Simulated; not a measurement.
# K2PdC2 (P-3m1): V_C, q = +1, part 2 of 2

One charge state (+1) of a vacancy in K2PdC2 (P-3m1), run in a cell of 60 host atoms with 1 C taken out.

Plane-wave PAW DFT, PBEsol; relaxation and single points of a defect supercell at fixed charge in a uniform background.

So far: Set-up; Relaxing the atoms, PBEsol.

## (3) Single point on the relaxed structure

Level of this step: plane-wave PAW DFT, PBEsol; single point of a charged defect supercell on the structure relaxed with PBEsol.

This run also reports how far each state near the gap is spread, and the spin density at the nuclei.

qp1_M1.point/input.yaml reads:

```yaml
crystal:
  checkpoint: "../qp1_M1.relax.run"
  host: checkpoint
total_charge: 1
basis:
  ecutwfc: 420
  xc_grid: 2
hamiltonian:
  xc: pbesol
kpoints:
  mp_grid: { grid: [1, 1, 1], shift: [0.25, 0.25, 0.25] }
magnetization:
  spin_polarized: true
  initial_magnetization: 1
  spin_locking: { lock_magnetization: hard }
scf:
  occupations: { method: fixed }
  max_iter: 100
output:
  forces: true
  eigenvalues: true
  charged_corrections:
    epsilon: [3.61, 3.61, 9.37]
    static_epsilon: [6.18, 6.18, 20.91]
    defect_position: [0.5, 0.666667, 0.310098]
  eigenstates: { localisation: true }
  populations: true
  efg: {}
  band_densities: [{ bands: [v1, v1] }, { bands: [c1, c1] }]
  write_density: true
  write_potential: true
  volumetric_format: npy
checkpoint:
  read: "../qp1_M1.relax.run"
  write: "../qp1_M1.point.run"
  compress: false
  write_wavefunctions: false
  write_every: 100000
```

The run is started by

```sh
$ dft run input.yaml --threads 4 --pin off --max-ram 6594MiB --backend cpu --events-out ev --progress --plain --runs-dir out
```

Numbers of over 12 decimals in the logs are rounded to 6 here.

The program printed:

```text
[...]
crystal.checkpoint: the structure is that of <dir>, a `relax` run, at its step 7: its result, under pbesol at a charge of 1 e; 59 atoms read, 0 with a starting moment; crystal.structure_sha256 for this input is
Pd: output.efg is read without spin–orbit coupling, which moves field gradients at and beside such atoms by some per cent and up to a factor of two; PAW files take it under magnetization.noncollinear and magnetization.spin_orbit
[...]
Crystal: 59 atoms, lattice volume = 1405.716 Å³
Basis set: ecut = 420 eV, 27449 PW (Γ), exchange–correlation on 144×216×144 points (8 copies of the dense FFT grid, shifted against one another)
Bands: 321, of which v1, the nominal top of the filled ones, is band 262 counted from 1 (261 counted from 0)
Symmetry: 1 space group operations
[...]
k-points: 1
[...]
Stability of the state it starts from, as read at its close in the collinear treatment: not read negative (Ritz values of 1 − χ₀K, real part plus size of imaginary part, from 0.15 to 0.15, by its mixing steps under no symmetry); [...]
Starting moments: Σ|m| = 1 μB on 59 of 59 sites; this step starts from the density that it was given
[...]
SCF iter   1: F=—  HF=-124936.215928 eV  |F-HF|=—  |Δ(HF+E_count)|=         —  Δρ=3.06e-7 (↑3.06e-7 ↓2.52e-7)  dr2=6.08e-9  dr2_m=1.45e-10  M=1.000 μB ∫|m|=1.238 μB  β_m=0.30  ethr=3.63e-12  ⟨swp⟩=3.5  Hψ=1585  notcnv=0
[...]
SCF iter   2: F=-124936.215928 eV  HF=-124936.215928 eV  |F-HF|=3.35e-10  |Δ(HF+E_count)|=  5.82e-10  Δρ=1.09e-7 (↑1.05e-7 ↓1.09e-7)  dr2=4.45e-10  dr2_m=1.00e-10  M=1.000 μB ∫|m|=1.238 μB  ethr=1.16e-12  ⟨swp⟩=6.5  Hψ=2815  notcnv=0
SCF 1 converged in 2 iterations: F = -124936.215928 eV  dr2 = 4.45e-10
[...]
SCF converged after 2 iterations
[...]
Magnetization: 1.0000 μB (262.0000 up, 261.0000 down)
Absolute magnetization: 1.2365 μB (∫|ρ↑−ρ↓|, with the PAW one-centre terms)
[...]
Per-site moments (μB) at R_I (Å): [(-2.9757455856234025e-6, 1.234052), (7.129537137537007e-5, 1.227341), (-0.00338873, 0.815455), [... 56 left out ...]
Free energy (F): -124936.215928 eV
[...]
Internal energy: -124936.215928 eV  (E = F + TS)
E sigma→0 (E₀):  -124936.215928 eV
Fermi energy:    4.870100 (↑ 4.870100, ↓ 4.786901) eV
[...]
--- Forces (eV/Å), atoms counted from 1 ---
  atom   1  K     -0.00053396    -0.00087759     0.00125276
  atom   2  K     -0.00180705     0.00017504    -0.00000618
  [... 8 atoms left out ...]
  atom  11  K     -0.00509606    -0.00254586    -0.00079885
  atom  12  K     -0.00069135    -0.00587907    -0.00162818
  [... 8 atoms left out ...]
  atom  21  K     -0.00104166    -0.00024563     0.00200811
  [... 20 atoms left out ...]
  atom  42  K      0.00154920    -0.00115369    -0.00048836
  [... 8 atoms left out ...]
  atom  51  K      0.00014997     0.00376534    -0.00016190
  atom  52  K      0.00395702     0.00493036     0.00060438
  atom  53  Pd    -0.00279153     0.00034272    -0.00130763
  atom  54  C      0.00285627    -0.00346006     0.00555044
  [... 2 atoms left out ...]
  atom  57  Pd    -0.00018328     0.00138097     0.00661946
  [... 1 atom left out ...]
  atom  59  C      0.00043963    -0.00088522    -0.01666165
  max |Σ_I F_I| component: 4.69e-7 eV/Å
--- PAW observables at the nuclei: V_zz in 10²¹ V/m², potentials from the cell's mean, atoms counted from 1 ---
  [... 20 lines on atoms farther from the defect left out ...]
  atom  11  K  V_zz =    -2.427149   η = 0.6945   by run symmetry: allowed
            electrostatic potential = -2063.747147 V   contact ρ = 34666.974797 e/Å³   contact ρ_s (e/Å³): all electrons +0.010957, valence +0.010925
  atom  12  K  V_zz =    +2.608477   η = 0.8259   by run symmetry: allowed
[...]
atom  21  K  V_zz =    -2.133296   η = 0.8678   by run symmetry: allowed
[...]
atom  42  K  V_zz =    +2.590449   η = 0.9215   by run symmetry: allowed
[...]
atom  51  K  V_zz =    -2.047926   η = 0.9394   by run symmetry: allowed
[...]
atom  52  K  V_zz =    -2.824798   η = 0.7775   by run symmetry: allowed
[...]
atom  53  Pd V_zz =   +19.781580   η = 0.7618   by run symmetry: allowed
[...]
atom  54  C  V_zz =    +6.902803   η = 0.7765   by run symmetry: allowed
[...]
atom  57  Pd V_zz =    +3.555396   η = 0.6287   by run symmetry: allowed
[...]
atom  59  C  V_zz =    -4.234209   η = 0.2174   by run symmetry: allowed
[...]
F Makov-Payne    = n/a  (the rows are of the electrons' constant alone; dft place-levels tells what screens the charge)
[...]
--- Band table (eV) ---
[...]
--- Löwdin populations: 59 sites ---
  site symbol       q [e]    m [muB]
     0      K      8.4126     0.0003
     1      K      8.4143     0.0004
  [... 8 atoms left out ...]
    10      K      8.4435    -0.0005
    11      K      8.4387     0.0152
  [... 8 atoms left out ...]
    20      K      8.4412     0.0047
  [... 20 atoms left out ...]
    41      K      8.4344     0.0129
  [... 8 atoms left out ...]
    50      K      8.4424     0.0068
    51      K      8.4378     0.0048
    52     Pd     17.1216     0.0927
    53      C      4.9562     0.8211
  [... 2 atoms left out ...]
    56     Pd     17.4620     0.0014
  [... 1 atom left out ...]
    58      C      4.6016     0.0436
  spilling = 0.007938 (of n_electrons = 523.000000)
--- Band densities, each state counted as filled ---
  window                                       electrons  max residual (eV)  cut levels
  bands: [v1, v1]                    1.000000 + 1.000000             9.8e-6           0
  bands: [c1, c1]                    1.000000 + 1.000000             1.1e-5           0
```

Run time: 44 s. Hardware: 4 threads of Arm Neoverse V2, shared host; peak memory 4.1 GiB.

From eigenstates.tsv, first k-point; energies on the run's zero. The participation number counts the atoms that a state is spread over, of 59; bands count from 0.

```csv
spin,band,energy (eV),occupation,participation,largest share on,share
down,255,4.734,1.00,23.2,Pd13,0.09
down,256,4.761,1.00,20.6,Pd43,0.11
down,257,4.768,1.00,21.6,Pd38,0.08
down,258,4.776,1.00,20.2,Pd8,0.09
down,259,4.781,1.00,18.7,Pd48,0.10
down,260,4.787,1.00,18.4,Pd8,0.10
down,261,5.269,0.00,3.5,C54,0.48
down,262,5.726,0.00,3.9,C54,0.45
down,263,6.852,0.00,50.2,Pd57,0.05
down,264,6.928,0.00,48.0,Pd57,0.05
down,265,7.032,0.00,32.2,Pd57,0.12
up,256,4.762,1.00,19.8,Pd43,0.11
up,257,4.769,1.00,20.5,Pd38,0.10
up,258,4.779,1.00,21.2,Pd8,0.09
up,259,4.783,1.00,18.7,Pd48,0.10
up,260,4.788,1.00,17.5,Pd8,0.11
up,261,4.870,1.00,4.4,C54,0.41
up,262,4.950,0.00,3.9,C54,0.45
up,263,6.842,0.00,48.5,Pd57,0.05
up,264,6.894,0.00,36.0,Pd57,0.09
up,265,6.995,0.00,30.9,Pd57,0.13
up,266,7.070,0.00,49.6,Pd57,0.06
```

Under PBEsol at one point at (¼, ¼, ¼), the highest filled state is spin up, spread over 4 of 59 atoms, and the lowest empty one, 0.08 eV above it, is spin up, spread over 4 of 59 atoms.

Löwdin populations of the atoms near the centre, and their excess over far atoms of the same element, which can also hold differences between inequivalent host sites (the log counts sites from 0):

```csv
atom,distance from the centre (Å),electrons,excess
C54,1.17,4.956,0.245
Pd57,2.00,17.462,0.100
K51,2.98,8.442,0.026
K21,2.98,8.441,0.025
K11,3.00,8.443,0.028
Pd53,3.06,17.122,-0.241
K12,3.54,8.439,0.023
K52,3.55,8.438,0.022
```

The largest moments in the atoms' spheres: C54 0.38, Pd53 0.10, C59 0.01, K12 0.01, K42 0.01, Pd57 0.01 μB.

Contact couplings A = (2/3) μ0 ge μB gN μN ρs / (2S h), for each element's most abundant magnetic isotope:

```csv
atom,isotope,distance from the centre (Å),contact spin density (e/Å³),A (MHz)
C54,13C,1.17,0.180,29.9
Pd57,105Pd,2.00,-0.566,17.3
C58,13C,5.20,-0.0818,-13.6
Pd53,105Pd,3.06,-0.442,13.5
Pd23,105Pd,6.05,0.292,-8.9
K12,39K,3.54,0.253,7.8
K42,39K,3.55,0.206,6.4
C59,13C,3.97,-0.0312,-5.2
K51,39K,2.98,0.129,4.0
Pd28,105Pd,5.45,0.123,-3.7
```

Spin density in the bc plane at fractional x = 0.500, through the centre, with atoms of Pd and C within 0.45 Å of it.

Ten even steps from '0' (-0.01 e/Å³) to '9' (0.20 e/Å³), each cell a mean:
```
0000000000000000000000000000110000000000000
0000000000000000000000000000000000000000000
0000000000000000000000000000000000000000000
0000000000000000000000000000000000000000000
0000000000000000000000000000000000000000000
0000000000000000000000000000000000000000000
0000000000000000000000000000000000000000000
0000000000000000000000000000110000000000000
0000000000000000000000000000000000000000000
0000000000000000000000000000000000000000000
0000000000000000000000000000000000000000000
0000000000000000000000000000000000000000000
0000000000000000000000000000000000000000000
0000000000000000000000000000000000000000000
0000000000000000000000000000000000000000000
0000000000000000000000000000000000000000000
0000000000000000000000000000000000000000000
0000000000000000000000000011111100000000000
0000000000000000000000000125995210000000000
0000000000000000000000000124995210000000000
0000000000000000000000000011111100000000000
0000000000000000000000000000000000000000000
0000000000000000000000000000341000000000000
0000000000000000000000000000220000000000000
```
Columns run along b (15.3 Å), rows up along c (10.5 Å). Atoms in or near the plane, at fractional coordinates: Pd at (0.00, 0.00), C at (0.00, 0.31), C at (0.00, 0.19), Pd at (0.00, 0.50), C at (0.00, 0.81), C at (0.00, 0.69), Pd at (0.33, 0.00), C at (0.33, 0.31), C at (0.33, 0.19), Pd at (0.33, 0.50), C at (0.33, 0.81), C at (0.33, 0.69), Pd at (0.67, 0.02), C at (0.67, 0.20) and more.

Electrostatic potential energy in the bc plane at fractional x = 0.500, through the centre, with atoms of Pd and C within 0.45 Å of it. With pseudopotentials it is smooth inside the atoms' cores, unlike the true potential.

Ten even steps from '0' (-62 eV) to '9' (9 eV), each cell a mean:
```
0269999999996201589999999985225899999999841
4689999999998656899999999998778999999999975
8899999999999878999999999999889999999999998
2699999999998524899999999996226999999999984
0389999999998201799999999995005999999999961
3699999999999635899999999997447999999999985
2599999999998413899999999996126999999999973
0489999999998301799999999995005999999999961
5799999999999756999999999998568999999999986
7899999999999878999999999998778999999999998
3589999999997423699999999985335899999999964
0269999999995100489999999972003799999999840
0369999999996201589999999973114799999999841
4689999999998656899999999997557999999999975
8999999999999888999999999999999999999999998
3699999999998524899999999999999999999999984
0489999999998301799999999999999999999999961
3699999999999635899999999998778999999999984
2599999999998413899999999995115999999999973
0389999999998301799999999995015999999999961
5799999999999756999999999998668999999999986
7899999999999878999999999997557999999999998
3589999999997424699999999974114799999999964
0269999999985101489999999962002799999999840
```
Columns run along b (15.3 Å; values clipped at the 3rd and 97th percentile), rows up along c (10.5 Å). Atoms in or near the plane, at fractional coordinates: Pd at (0.00, 0.00), C at (0.00, 0.31), C at (0.00, 0.19), Pd at (0.00, 0.50), C at (0.00, 0.81), C at (0.00, 0.69), Pd at (0.33, 0.00), C at (0.33, 0.31), C at (0.33, 0.19), Pd at (0.33, 0.50), C at (0.33, 0.81), C at (0.33, 0.69), Pd at (0.67, 0.02), C at (0.67, 0.20) and more.

Valence density in the bc plane at fractional x = 0.500, through the centre, with atoms of Pd and C within 0.45 Å of it. It is the smooth field of the valence electrons, not physical close to the nuclei.

Ten steps, logarithmic in the rise over the least value, from '0' (0 e/Å³) to '9' (13 e/Å³), each cell a mean:
```
9852100000136899631000000146886310000001479
7531000000023566421000000123443210000001246
4321000000012444310000000123443210000001234
5431000000013555320000000124554210000001245
5531000000023555421000000134554310000001245
6531000000023565421000000134664210000001245
6531000000023565421000000134664210000001245
5531000000013555421000000134554210000001245
5431000000013454320000000124554210000001235
4321000000012444311000000123443210000001234
8642000000124787531000000146886310000001357
9862100000136999741000000258998520000001479
9852100000126899731000000258997420000001479
7531000000013566421000000124664210000001246
4321000000012444310000000011221100000001234
5431000000013455321000000001111000000001245
5531000000013555421000000011221100000001245
6531000000013565421000000013443100000001246
6531000000023565421000000124554210000001245
5531000000013555421000000124554210000001245
5431000000013454320000000124554210000001235
4421000000012444311000000134664210000001234
8642000000124787521000000247997420000001357
9962100000136999741000000258998520000001479
```
Columns run along b (15.3 Å), rows up along c (10.5 Å). Atoms in or near the plane, at fractional coordinates: Pd at (0.00, 0.00), C at (0.00, 0.31), C at (0.00, 0.19), Pd at (0.00, 0.50), C at (0.00, 0.81), C at (0.00, 0.69), Pd at (0.33, 0.00), C at (0.33, 0.31), C at (0.33, 0.19), Pd at (0.33, 0.50), C at (0.33, 0.81), C at (0.33, 0.69), Pd at (0.67, 0.02), C at (0.67, 0.20) and more.

From the caveats of place-levels on the PBEsol run of this state at one point at (¼, ¼, ¼), each cut to its opening words:

- charge +1 (1 μB): how wide its charge is, is not read beside other atoms or cores, and a band state would take no correction
- charge +1 (1 μB): the far atoms show a dipole or second moment of the defect's charge, for which the correction takes or leaves out 0.06 eV: further moments aren't read, and the [...]

## (4) What came out

```yaml
charge: +1
total_moment: 1.00 μB, locked in the input
energy_gained_in_the_first_finished_relaxation_of_this_state_as_set_up: 2.29 eV, from the randomly displaced start
largest_displacement_from_the_ideal_sites: 0.20 Å
atoms_nearest_to_the_centre: C 1.17, Pd 2.00, K 2.98, K 2.98, K 3.00, Pd 3.06 Å
correction_by_place_levels_image_charge_and_alignment_pbesol: 0.02 eV
highest_filled_state_at_the_first_k_point: spin up, spread over 4 of 59 atoms
lowest_empty_state_at_the_first_k_point: 0.08 eV above it, spin up, spread over 4 of 59 atoms
largest_contact_hyperfine_coupling: 30 MHz (13C, C54)
```

What this shows: At charge +1 the cell relaxes by 2.29 eV from its start (a figure that depends in part on that start) in its first finished relaxation; after the last one (PBEsol) atoms stand up to 0.20 Å from the ideal sites; at the first k-point the highest filled state is spread over 4 of 59 atoms and the lowest empty one lies 0.08 eV above it. place-levels (PBEsol) holds charge +1 at 1 μB, and puts (+2/+1) at 0.00 eV (with band filling) and (+1/0) at 0.54 eV above the valence top, with a gap of 1.34 eV. The energy fell by 2.288 eV from the randomly displaced start; against the sites as typed, Pd53 ends farthest off, by 0.20 Å, once the mean shift is taken out. Limits: one k-point off the zone centre stands for the whole zone; PBEsol makes the gap too small and tends to spread out bound carriers; spin–orbit coupling, which can matter with heavy atoms, is left out.

[Logs are printed without paths, hosts, clocks, repeated set-up lines and the standing remarks that a program may print on its own settings, such as how far it seeks lower states.]

[Hosts, paths, dates, database ids (printed as entryN), source tags and the programs' standing remarks are cut or masked in the printed files.]

[A defect's name tells the site on which it was built; relaxed atoms can leave that site.]

[For some hosts the program warned that the k-mesh of the response run may be too coarse for force constants and the static dielectric constant; such warnings are not shown here.]
